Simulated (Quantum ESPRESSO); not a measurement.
Computed results, one entry a study. Some values are withheld and marked by numbers in brackets.

```
NaNO3 (R32): third-order response
1.0
     2.47207    1.42725    2.76346
    -2.47207    1.42725    2.76346
     0.00000   -2.85451    2.76346
Na N O
1 1 3
Direct
  0.00000 0.00000 0.00000
  0.50000 0.50000 0.50000
  0.50000 0.75244 0.24756
  0.24756 0.50000 0.75244
  0.75244 0.24756 0.50000
# method: DFT LDA, scalar-relativistic, plane waves, PseudoDojo norm-conserving pseudopotentials
# program: Quantum ESPRESSO 8.0 development, patched
# settings of one run: cutoff 88 Ry, 6×6×6 k-mesh, fixed occupations, response threshold 1.00e-18, field response on, Raman on, q point (0, 0, 0)
# notes: No static dielectric constant is given: the sum that dynmat.x prints leaves out imaginary modes and those under about 10 cm⁻¹. These are harmonic frequencies at zero temperature: anharmonic shifts and linewidths and thermal expansion are left out. The structure comes from a database and need not be the phase that is stable at ambient conditions.
# space group after relaxation: R32
# volume per atom: 11.7 Å³
# gap on the k-mesh: 2.81 eV
# highest optical zone-centre mode (no LO-TO term): [1]
# lowest optical zone-centre mode: 14.6 cm⁻¹
# highest mode moved by the LO-TO term: 1494 cm⁻¹
# mean high-frequency dielectric constant: 2.39
# largest Born charge in size (third of the trace): 1.99 e
# imaginary optical modes at the zone centre (no q mesh in this session): none
```

Q: Give the missing entries.

[1] highest optical zone-centre mode (no LO-TO term) (NaNO3): 1381 cm⁻¹. The largest Raman activity of NaNO3 (R32) lies at 1102 cm⁻¹ and the strongest infrared line at 1381 cm⁻¹ (transverse modes).

Wall times in the study that this comes from, which may hold more runs than are used here (LDA, NaNO3, 5 atoms, k-mesh 6×6×6), on shared hosts:

| program | run | cutoff | hardware | runs | wall time |
| --- | --- | --- | --- | --- | --- |
| Quantum ESPRESSO's pw.x | SCF | 88 Ry | 8 MPI ranks of Arm Neoverse V2 | 2 | 6.4 to 8.2 s each |
| Quantum ESPRESSO's pw.x | cell relaxation | 106 Ry | 8 MPI ranks of Arm Neoverse V2 | 1 | 2.4 min |
| Quantum ESPRESSO's ph.x | phonons by linear response | 88 Ry | 8 MPI ranks of Arm Neoverse V2 | 1 | 12 min |
| Quantum ESPRESSO's dynmat.x | zone-centre modes, IR and Raman | 88 Ry | 1 thread of Arm Neoverse V2 | 5 | 0.46 to 0.47 s each |
| Quantum ESPRESSO's dynmat.x | zone-centre modes, IR and Raman (altered settings) | 88 Ry | 1 thread of Arm Neoverse V2 | 1 | 0.46 s |

Each time is that of one step. Some steps read the files of earlier runs, which need not all be listed here.

[Host names and launcher messages were left out of these logs when they were recorded.]

[Logs are printed without paths, hosts, clocks, repeated set-up lines and the standing remarks that a program may print on its own settings, such as how far it seeks lower states.]

[Hosts, paths, dates, database ids (printed as entryN), source tags and the programs' standing remarks are cut or masked in the printed files.]
